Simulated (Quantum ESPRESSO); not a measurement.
## Near-edge structure at the Rh L₃ edge of AlRh (Pm-3m)

Aim: the near-edge shape at the Rh L₃ edge of AlRh (Pm-3m), and what the core hole does to it.

Main program and level: Quantum ESPRESSO 7.5; X-ray absorption near-edge structure, plane-wave PAW PBEsol, one-electron final states by a Lanczos continued fraction.

### 1. The structure

Symmetry: Pm-3m, No. 221, cubic system. Conventional cell: a = 2.977 Å, b = 2.977 Å, c = 2.977 Å, α = 90.00°, β = 90.00°, γ = 90.00°. Nearest to Rh lie 8 Al at 2.58 Å. Nearest to Al lie 8 Rh at 2.58 Å. Farther neighbours are not listed.

### 2. Ground state of the crystal

A plain self-consistent run shows whether there is a gap, which decides the set-up of the core-hole run.

The PAW data sets are made with ld1.x, with reconstruction data.

scf.in

```
&control
   calculation='scf', prefix='x', pseudo_dir='../pp', outdir='tmp', tprnfor=.true.
/
&system
   ibrav=0, nat=2, ntyp=2, nbnd=14
   ecutwfc=55, ecutrho=560
   occupations='smearing', smearing='mv', degauss=0.015
/
&electrons
   conv_thr=2.0e-08, electron_maxstep=120
   mixing_beta=0.5
/
ATOMIC_SPECIES
Rh3 1.0 Rh.pbesol-spn-kjpaw.UPF
Al 1.0 Al.pbesol-nl-kjpaw.UPF
CELL_PARAMETERS angstrom
  2.97732247 0.00000000 0.00000000
  0.00000000 2.97732247 0.00000000
  0.00000000 0.00000000 2.97732247
ATOMIC_POSITIONS crystal
Rh3  0.50000000 0.50000000 0.50000000
Al   0.00000000 0.00000000 0.00000000
K_POINTS automatic
9 9 9 0 0 0
```

On the command line:

```
OMP_NUM_THREADS=1 mpirun --oversubscribe --bind-to none -np 4 pw.x -nk 4 -in scf.in > scf.out
```

The log of the run:

```text
     [... banner and references ...]
using ibrav=0 with symmetry is DISCOURAGED, use correct ibrav instead

     G-vector sticks info
     --------------------

     Using Slab Decomposition

     bravais-lattice index     =            0
     lattice parameter (alat)  =       5.6263  a.u.
     unit-cell volume          =     178.1042 (a.u.)^3
     number of atoms/cell      =            2
     number of atomic types    =            2
     number of electrons       =        20.00
     number of Kohn-Sham states=           14
     kinetic-energy cutoff     =      55.0000  Ry
     charge density cutoff     =     560.0000  Ry
     scf convergence threshold =      2.0E-08
     mixing beta               =       0.5000
     number of iterations used =            8  plain     mixing
     Exchange-correlation= SLA  PW   PSX  PSC
                           (   1   4  10   8   0   0   0)

     celldm(1)=   5.626324  celldm(2)=   0.000000  celldm(3)=   0.000000
     celldm(4)=   0.000000  celldm(5)=   0.000000  celldm(6)=   0.000000

     crystal axes: (cart. coord. in units of alat)
               a(1) = (   1.000000   0.000000   0.000000 )
               a(2) = (   0.000000   1.000000   0.000000 )
               a(3) = (   0.000000   0.000000   1.000000 )

     reciprocal axes: (cart. coord. in units 2 pi/alat)
               b(1) = (  1.000000  0.000000  0.000000 )
               b(2) = (  0.000000  1.000000  0.000000 )
               b(3) = (  0.000000  0.000000  1.000000 )

     PseudoPot. #1 for Rh:     Pseudo is Projector augmented-wave + core cor, Zval = 17.0

     PseudoPot. #2 for Al:     Pseudo is Projector augmented-wave + core cor, Zval =  3.0

     atomic species   valence    mass     pseudopotential
     Rh3              17.00     1.00000     Rh( 1.00)
     Al                3.00     1.00000     Al( 1.00)

     48 Sym. Ops., with inversion, found

   Cartesian axes

     site n.     atom                  positions (alat units)
         1        Rh3    tau(   1) = (   0.5000000   0.5000000   0.5000000  )
         2        Al     tau(   2) = (   0.0000000   0.0000000   0.0000000  )

     number of k points=    35  Marzari-Vanderbilt smearing, width (Ry)=  0.0150
                       cart. coord. in units 2pi/alat
        k(    1) = (   0.0000000   0.0000000   0.0000000), wk =   0.0027435
        k(    2) = (   0.0000000   0.0000000   0.1111111), wk =   0.0164609
        k(    3) = (   0.0000000   0.0000000   0.2222222), wk =   0.0164609
        k(    4) = (   0.0000000   0.0000000   0.3333333), wk =   0.0164609
        k(    5) = (   0.0000000   0.0000000   0.4444444), wk =   0.0164609
[...]
k(   33) = (   0.3333333   0.3333333   0.4444444), wk =   0.0658436
        k(   34) = (   0.3333333   0.4444444   0.4444444), wk =   0.0658436
        k(   35) = (   0.4444444   0.4444444   0.4444444), wk =   0.0219479

     Dense  grid:    39847 G-vectors     FFT dimensions: (  45,  45,  45)

     Smooth grid:     9795 G-vectors     FFT dimensions: (  27,  27,  27)

     Initial potential from superposition of free atoms

     starting charge      19.9974, renormalised to      20.0000
     Starting wfcs are   14 randomized atomic wfcs
     Checking if some PAW data can be deallocated...

     per-process dynamical memory:    35.5 Mb

     Self-consistent Calculation

     iteration #  1     ecut=    55.00 Ry     beta= 0.50
     Davidson diagonalization with overlap
     ethr =  1.00E-02,  avg # of iterations =  4.4

     Threshold (ethr) on eigenvalues was too large:
     Diagonalizing with lowered threshold

     Davidson diagonalization with overlap
     ethr =  4.55E-04,  avg # of iterations =  1.5

     total energy              =    -504.05377964 Ry
     estimated scf accuracy    <       0.08703113 Ry

     iteration #  2     ecut=    55.00 Ry     beta= 0.50
     Davidson diagonalization with overlap
     ethr =  4.35E-04,  avg # of iterations =  2.1

     total energy              =    -504.06922971 Ry
     estimated scf accuracy    <       0.07746756 Ry

     iteration #  3     ecut=    55.00 Ry     beta= 0.50
     Davidson diagonalization with overlap
     ethr =  3.87E-04,  avg # of iterations =  2.0

     total energy              =    -504.08211833 Ry
     estimated scf accuracy    <       0.00216759 Ry

     iteration #  4     ecut=    55.00 Ry     beta= 0.50
     Davidson diagonalization with overlap
     ethr =  1.08E-05,  avg # of iterations =  2.2

     total energy              =    -504.08239980 Ry
     estimated scf accuracy    <       0.00005777 Ry

     iteration #  5     ecut=    55.00 Ry     beta= 0.50
     Davidson diagonalization with overlap
     ethr =  2.89E-07,  avg # of iterations =  2.4

     total energy              =    -504.08241752 Ry
     estimated scf accuracy    <       0.00004409 Ry

     iteration #  6     ecut=    55.00 Ry     beta= 0.50
     Davidson diagonalization with overlap
     ethr =  2.20E-07,  avg # of iterations =  2.0

     total energy              =    -504.08242430 Ry
     estimated scf accuracy    <       0.00000024 Ry

     iteration #  7     ecut=    55.00 Ry     beta= 0.50
     Davidson diagonalization with overlap
     ethr =  1.19E-09,  avg # of iterations =  4.6

     total energy              =    -504.08242465 Ry
     estimated scf accuracy    <       0.00000013 Ry

     iteration #  8     ecut=    55.00 Ry     beta= 0.50
     Davidson diagonalization with overlap
     ethr =  6.49E-10,  avg # of iterations =  1.0

     total energy              =    -504.08242463 Ry
     estimated scf accuracy    <       0.00000005 Ry

     iteration #  9     ecut=    55.00 Ry     beta= 0.50
     Davidson diagonalization with overlap
     ethr =  2.54E-10,  avg # of iterations =  2.0

     End of self-consistent calculation

          k = 0.0000 0.0000 0.0000 (  1237 PWs)   bands (ev):

   -61.6765 -29.5524 -29.5524 -29.5524   6.2729  12.1434  12.1434  15.4313
    15.4313  15.4313  22.1802  22.1802  22.1802  26.7337

          k = 0.0000 0.0000 0.1111 (  1233 PWs)   bands (ev):

   -61.6752 -29.5700 -29.5509 -29.5509   6.5060  12.2163  12.2191  15.2047
    15.2047  15.4553  21.0082  22.5980  22.5980  26.3455

          k = 0.0000 0.0000 0.2222 (  1237 PWs)   bands (ev):

   -61.6722 -29.6146 -29.5472 -29.5472   7.1825  12.3032  12.4091  14.7065
    14.7065  15.5165  19.1501  23.6712  23.6712  25.4356

          k = 0.0000 0.0000 0.3333 (  1221 PWs)   bands (ev):

   -61.6686 -29.6649 -29.5430 -29.5430   8.2347  11.9740  12.6461  14.2294
    14.2294  15.5870  17.8826  24.4912  25.1100  25.1100

          k = 0.0000 0.0000 0.4444 (  1230 PWs)   bands (ev):

   -61.6663 -29.6976 -29.5403 -29.5403   9.5343  10.9684  12.8126  13.9532
    13.9532  15.6341  17.4554  23.9091  26.6611  26.6611

[...]
k = 0.3333 0.3333 0.4444 (  1227 PWs)   bands (ev):

   -61.6510 -29.6723 -29.6383 -29.6370  10.7075  11.8058  11.9022  14.9850
    15.2390  16.8571  18.7946  20.8725  22.0909  24.2826

          k = 0.3333 0.4444 0.4444 (  1228 PWs)   bands (ev):

   -61.6487 -29.6688 -29.6686 -29.6343  10.8354  11.6331  11.6768  15.1771
    16.2839  17.7439  19.0340  19.9704  21.0355  24.0225

          k = 0.4444 0.4444 0.4444 (  1235 PWs)   bands (ev):

   -61.6465 -29.6655 -29.6652 -29.6652  11.1303  11.3340  11.3340  16.3512
    16.3512  18.7920  19.2962  20.1668  20.1668  24.1179

     the Fermi energy is    17.0648 ev

!    total energy              =    -504.08242464 Ry
     total all-electron energy =    -10048.902232 Ry
     estimated scf accuracy    <          1.1E-10 Ry
     smearing contrib. (-TS)   =       0.00012554 Ry
     internal energy E=F+TS    =    -504.08255019 Ry

     The total energy is F=E-TS. E is the sum of the following terms:
     one-electron contribution =     -88.65482216 Ry
     hartree contribution      =      57.15101731 Ry
     xc contribution           =     -32.27072527 Ry
     ewald contribution        =    -164.81669187 Ry
     one-center paw contrib.   =    -275.49132819 Ry

     convergence has been achieved in   9 iterations

     Forces acting on atoms (cartesian axes, Ry/au):

     atom    1 type  1   force =     0.00000000    0.00000000    0.00000000
     atom    2 type  2   force =     0.00000000    0.00000000    0.00000000

     Total force =     0.000000     Total SCF correction =     0.000000

     XML data file, charge density, pseudopotentials, collected wavefunctions

=------------------------------------------------------------------------------=
   JOB DONE.
=------------------------------------------------------------------------------=
```

The job ended after 5.3 s (4 MPI ranks of Arm Neoverse V1, shared host; peak memory 0.09 GiB; 21 s of CPU time).

Absorbing atoms carry a label of their own (element plus a letter or digit), as the spectrum program needs them as separate species.

The mesh shows no gap, so the system is treated as a metal and the core electron is put at the Fermi level (neutral cell).

### 3. Spectrum without a core hole, Rh atom 1

Without a hole the spectrum is the empty density of states of the right symmetry on the absorber, weighted by matrix elements. It needs only the small cell and serves as the baseline.

The absorber has 8 Al at 2.58 Å and 6 Rh at 2.98 Å (cube and octahedron, as in bcc, site symmetry m-3m).

xspectra.in

```
&input_xspectra
   calculation='xanes_dipole', edge='L3'
   prefix='x', outdir='tmp', xiabs=1, xe0=17.0648
   xonly_plot=.false., x_save_file='xanes.sav'
   xniter=3000, xcheck_conv=20, xerror=0.005
   xcoordcrys=.false., xepsilon(1)=1, xepsilon(2)=0, xepsilon(3)=0
/
&plot
   xnepoint=501, xemin=-10, xemax=70, terminator=.true., cut_occ_states=.true.
   xgamma=0.4
/
&pseudos
   filecore='../Rh.wfc'
/
&cut_occ
   cut_desmooth=0.1, cut_stepl=0.05, cut_stepu=0.05, cut_ierror=1e-5
/
8 8 8 0 0 0
```

On the command line:

```
OMP_NUM_THREADS=1 mpirun --oversubscribe --bind-to none -np 4 xspectra.x -nk 4 -in xspectra.in > xspectra.out
```

The log of the run:

```text
     [... banner and references ...]
Reading input_file

     calculation: xanes_dipole

     xepsilon  [cartesian coordinates]:   1.000000   0.000000   0.000000

     xonly_plot: FALSE
        => complete calculation: Lanczos + spectrum plot

     filecore (core-wavefunction file): ../Rh.wfc

     main plot parameters:
        cut_occ_states: TRUE
        gamma_mode:  constant
        -> using xgamma [eV]:  0.40
        xemin [eV]: -10.00
        xemax [eV]:  70.00
        xnepoint:  501
        xe0 [eV]:  17.064800 (energy zero read in input file)

[...]
Results of STEP 1 successfully written in x_save_file
     x_save_file name:
     ->  xanes.sav
     x_save_file version:  2

     ... End STEP 1 ...

     ... Begin STEP 2 ...

     The spectrum is calculated using the following parameters:
        xe0 [eV]:   17.0648
        the occupied states are elimintate from the spectrum
        xemin [eV]: -10.00
        xemax [eV]:  70.00
        xnepoint:  501
        constant broadening parameter [eV]:    0.400
        Core level energy [eV]:  -3004.
         (from electron binding energy of neutral atoms in X-ray data booklet)

     Cross-section successfully written in xanes.dat

     ... End STEP 2 ...

                                END JOB XSpectra
```

Run time: 70 s. Hardware: 4 MPI ranks; peak memory 0.11 GiB.

The core hole lives too briefly for so narrow a line (tabulated full width 2.1 eV). The run keeps xgamma small, and the tables are broadened afterwards: Lorentzian half width 1.06 eV up to 4 eV, rising linearly to 1.75 eV at 25 eV (not a setting of the program: the run's 0.4 eV curve was folded afterwards with a further Lorentzian).

The Rh L₃ spectrum, Rh atom 1, no core hole (energy from the energy zero of the input (xe0, at the border of filled and empty states); intensity scaled to a mean of 1 over the first 20 eV; folded afterwards to Lorentzian half width 1.06 eV up to 4 eV, rising linearly to 1.75 eV at 25 eV; the points at xe0, where the cut of filled states can leave a spike, are interpolated):

```csv
E (eV),intensity
-2.00,0.32
-1.25,0.51
-0.50,0.91
0.25,1.49
1.00,1.61
1.75,1.36
2.50,1.18
3.25,1.20
4.00,1.41
4.75,1.48
5.50,1.40
6.25,1.33
7.00,1.28
7.75,1.18
8.50,1.05
9.25,0.93
10.00,0.85
10.75,0.80
11.50,0.76
12.25,0.73
13.00,0.70
13.75,0.69
14.50,0.68
15.25,0.68
16.00,0.69
16.75,0.71
17.50,0.70
18.25,0.70
19.00,0.71
19.75,0.68
20.50,0.61
21.25,0.57
22.00,0.54
22.75,0.53
23.50,0.50
24.25,0.47
25.00,0.46
25.75,0.47
26.50,0.50
27.25,0.54
28.00,0.57
28.75,0.58
29.50,0.58
30.25,0.58
31.00,0.56
31.75,0.56
```

Main maxima below 30 eV (height): 0.7 eV (1.64) and 4.7 eV (1.48). At an L edge the dipole rule selects empty d (and weakly s) states on the absorber, and the strong line at the onset measures the empty part of its d band.

### 4. Reference energy of the supercell

The photon energy needs a difference of total energies, so the cell and mesh of the coming hole run are first run without a hole.

scf.in

```
&control
   calculation='scf', prefix='x', pseudo_dir='../pp', outdir='tmp', tprnfor=.true.
/
&system
   ibrav=0, nat=16, ntyp=2, nbnd=99
   ecutwfc=55, ecutrho=560
   occupations='smearing', smearing='mv', degauss=0.015
/
&electrons
   conv_thr=1.6e-07, electron_maxstep=120
   mixing_beta=0.5
/
ATOMIC_SPECIES
Rh 1.0 Rh.pbesol-spn-kjpaw.UPF
Al 1.0 Al.pbesol-nl-kjpaw.UPF
CELL_PARAMETERS angstrom
  5.95464494 0.00000000 0.00000000
  0.00000000 5.95464494 0.00000000
  0.00000000 0.00000000 5.95464494
ATOMIC_POSITIONS crystal
Rh   0.25000000 0.25000000 0.25000000
Rh   0.25000000 0.25000000 0.75000000
Rh   0.25000000 0.75000000 0.25000000
Rh   0.75000000 0.25000000 0.25000000
Rh   0.25000000 0.75000000 0.75000000
Rh   0.75000000 0.25000000 0.75000000
Rh   0.75000000 0.75000000 0.25000000
Rh   0.75000000 0.75000000 0.75000000
Al   0.00000000 0.00000000 0.00000000
Al   0.00000000 0.00000000 0.50000000
Al   0.00000000 0.50000000 0.00000000
Al   0.50000000 0.00000000 0.00000000
Al   0.00000000 0.50000000 0.50000000
Al   0.50000000 0.00000000 0.50000000
Al   0.50000000 0.50000000 0.00000000
Al   0.50000000 0.50000000 0.50000000
K_POINTS automatic
4 4 4 0 0 0
```

On the command line:

```
OMP_NUM_THREADS=1 mpirun --oversubscribe --bind-to none -np 4 pw.x -nk 4 -in scf.in > scf.out
```

The log of the run:

```text
     [... banner and references ...]
[banner, memory and clock lines left out]
Found identity + (  0.0000  0.0000 -0.5000) symmetry
     This is a supercell, fractional translations are disabled
     using ibrav=0 with symmetry is DISCOURAGED, use correct ibrav instead

     G-vector sticks info

     bravais-lattice index     =            0
     lattice parameter (alat)  =      11.2526  a.u.
     unit-cell volume          =    1424.8338 (a.u.)^3
[...]
atom    3 type  1   force =     0.00000513   -0.00000513    0.00000513
[...]
atom   15 type  2   force =     0.00000000    0.00000000    0.00000000
     atom   16 type  2   force =     0.00000000    0.00000000    0.00000000

     Total force =     0.000025     Total SCF correction =     0.000133
     SCF correction compared to forces is large: reduce conv_thr to get better values

     XML data file, charge density, pseudopotentials, collected wavefunctions
[key lines of the parts left out:]
!    total energy              =   -4032.65261575 Ry
the Fermi energy is    17.2000 ev
convergence has been achieved in  10 iterations
```

Elapsed: 1.8 min, on 4 MPI ranks; peak memory 0.51 GiB; 7.2 min of CPU time.

Reference energy: -1093778.148 eV with the cores included.

### 5. The atom with a core hole

The frozen core must hold the hole, so the absorber gets a data set of its own.

Rh.pbesol-spn-kjpaw-2pch.ld1.in

```
&input
   title='Rh', zed=45., rel=1, iswitch=3, dft='PBESOL',
   config='1s2 2s2 2p5 3s2 3p6 3d10 4s2 4p6 5s2 5p0 4d8'
/
&inputp
   file_pseudopw='Rh.pbesol-spn-kjpaw-2pch.UPF', author='',
   lpaw=.true.,
   pseudotype=3,
   lloc=-1,
   rcloc=1.2,
   which_augfun='PSQ',
   rmatch_augfun_nc=.true.,
   nlcc=.true.,
   new_core_ps=.true.,
   rcore=1.0,
   tm=.true.,
   zval=18,
   lgipaw_reconstruction=.true., use_paw_as_gipaw=.true.
/
6
4S  1  0  2.00  0.00  0.81  1.40  0.0
5S  2  0  2.00  0.00  0.81  1.40  0.0
4P  2  1  6.00  0.00  0.81  1.30  0.0
5P  2  1  0.00  -2.50  0.81  1.30  0.0
4D  3  2  8.00  0.00  0.99  1.70  0.0
4D  3  2  0.00  0.50  0.99  1.70  0.0
```

On the command line:

```
ld1.x < Rh.pbesol-spn-kjpaw-2pch.ld1.in > Rh.pbesol-spn-kjpaw-2pch.ld1.out
```

The log of the run:

```text
     [... banner and references ...]
PAW data will be used for GIPAW calculation
     --------------------------- All-electron run ----------------------------

     Rh
     scalar relativistic calculation

     atomic number is 45.00
     dft =PBESOL   lsd =0 sic =0 latt =0  beta=0.20 tr2=1.0E-14
     Exchange-correlation= PBESOL
                           (   1   4  10   8   0   0   0)
     mesh =1233 r(mesh) =  98.82371 a.u. xmin = -7.00 dx = 0.01250
     1 Ry =  13.60569312 eV, c = 137.03599908

     n l     nl                  e(Ry)          e(Ha)          e(eV)
     1 0     1S 1( 2.00)     -1704.8493      -852.4247    -23195.6566
     2 0     2S 1( 2.00)      -252.6019      -126.3009     -3436.8238
     2 1     2P 1( 5.00)      -228.0726      -114.0363     -3103.0855
[...]
3 2     3D 1(10.00)       -24.6782       -12.3391      -335.7644
[...]
final scf error:  6.0E-15 reached in  36 iterations

     Etot =   -9340.010845 Ry,   -4670.005423 Ha, -127077.321324 eV

     Ekin =    9675.664622 Ry,    4837.832311 Ha,  131644.123609 eV
     Encl =  -22507.785726 Ry,  -11253.892863 Ha, -306234.025465 eV
     Eh   =    3755.468295 Ry,    1877.734148 Ha,   51095.749157 eV
     Exc  =    -263.358036 Ry,    -131.679018 Ha,   -3583.168625 eV

     normalization and overlap integrals

     s(1S/1S) =  1.000000  <r> =   0.0326  <r2> =    0.0014  r(max) =   0.0211
     s(1S/2S) = -0.010567
     s(1S/3S) = -0.004372
     s(1S/4S) = -0.001878
[...]
s(2S/2S) =  1.000000  <r> =   0.1410  <r2> =    0.0234  r(max) =   0.1186
[...]
s(2P/2P) =  1.000000  <r> =   0.1226  <r2> =    0.0183  r(max) =   0.0947
     s(2P/3P) = -0.002194
     s(2P/4P) = -0.000836
     s(2P/5P) = -0.000158
[...]
Encl =  -22507.785726 Ry,  -11253.892863 Ha, -306234.025465 eV
     Eh   =    3755.468295 Ry,    1877.734148 Ha,   51095.749157 eV
     Exc  =    -263.358036 Ry,    -131.679018 Ha,   -3583.168625 eV

     normalization and overlap integrals

[...]
s(3S/5S) = -0.000200
[...]
s(3P/5P) = -0.000113
     s(3D/3D) =  1.000000  <r> =   0.3577  <r2> =    0.1526  r(max) =   0.2811
     s(3D/4D) = -0.000364
     s(4S/4S) =  1.000000  <r> =   0.9535  <r2> =    1.0304  r(max) =   0.8550
     s(4S/5S) = -0.000119
     s(4P/4P) =  1.000000  <r> =   1.0420  <r2> =    1.2448  r(max) =   0.9101
     s(4P/5P) = -0.000066
     s(5S/5S) =  1.000000  <r> =   3.0651  <r2> =   10.8477  r(max) =   2.5051
     s(5P/5P) =  1.000000  <r> =   4.5805  <r2> =   25.1825  r(max) =   3.4241
     s(4D/4D) =  1.000000  <r> =   1.4181  <r2> =    2.4605  r(max) =   1.0707

     ------------------------ End of All-electron run ------------------------

     ---------------------- Testing the pseudopotential ----------------------

     Rh
     scalar relativistic calculation

     atomic number is 45.00   valence charge is 18.00
     dft = SLA  PW   PSX  PSC   lsd =0 sic =0 latt =0  beta=0.20 tr2=1.0E-14
     mesh =1233 r(mesh) =  98.82371 xmin = -7.00 dx = 0.01250

     n l     nl             e AE (Ry)        e PS (Ry)    De AE-PS (Ry)
[...]
2 1     4P   1( 6.00)       -4.19864       -4.19861       -0.00003
     3 2     4D   1( 8.00)       -0.73790       -0.73788       -0.00002

     eps = 9.5E-15  iter =  8

     Etot =   -9340.010845 Ry,   -4670.005423 Ha, -127077.321324 eV
     Etotps =  -486.785103 Ry,    -243.392551 Ha,   -6623.048727 eV

     Ekin =     342.080913 Ry,     171.040456 Ha,    4654.247921 eV
     Encl =    -782.860571 Ry,    -391.430285 Ha,  -10651.360687 eV
     Ehrt =     217.352746 Ry,     108.676373 Ha,    2957.234755 eV
     Ecxc =    -263.358190 Ry,    -131.679095 Ha,   -3583.170717 eV
     (Ecc =      -3.961747 Ry,      -1.980874 Ha,     -53.902320 eV)

     ---------------------- End of pseudopotential test ----------------------
```

Wall time 0.83 s (1 MPI rank); peak memory 0.16 GiB.

(Part 1 of 3 ends here.)

[Banner, clock and machine lines of the logs are left out without a mark of their own.]

[Logs are printed without paths, hosts, clocks, repeated set-up lines and the standing remarks that a program may print on its own settings, such as how far it seeks lower states.]

[Hosts, paths, dates, database ids (printed as entryN), source tags and the programs' standing remarks are cut or masked in the printed files.]

[Lists of maxima count a maximum above −3 eV only where it reaches 4 % of the highest in the window and stands out from its surroundings by 2 % of it (1.5 % where it reaches 55 %); shoulders and weaker maxima are passed over, and of the rest the first, up to two pre-edge ones and the few strongest are named.]
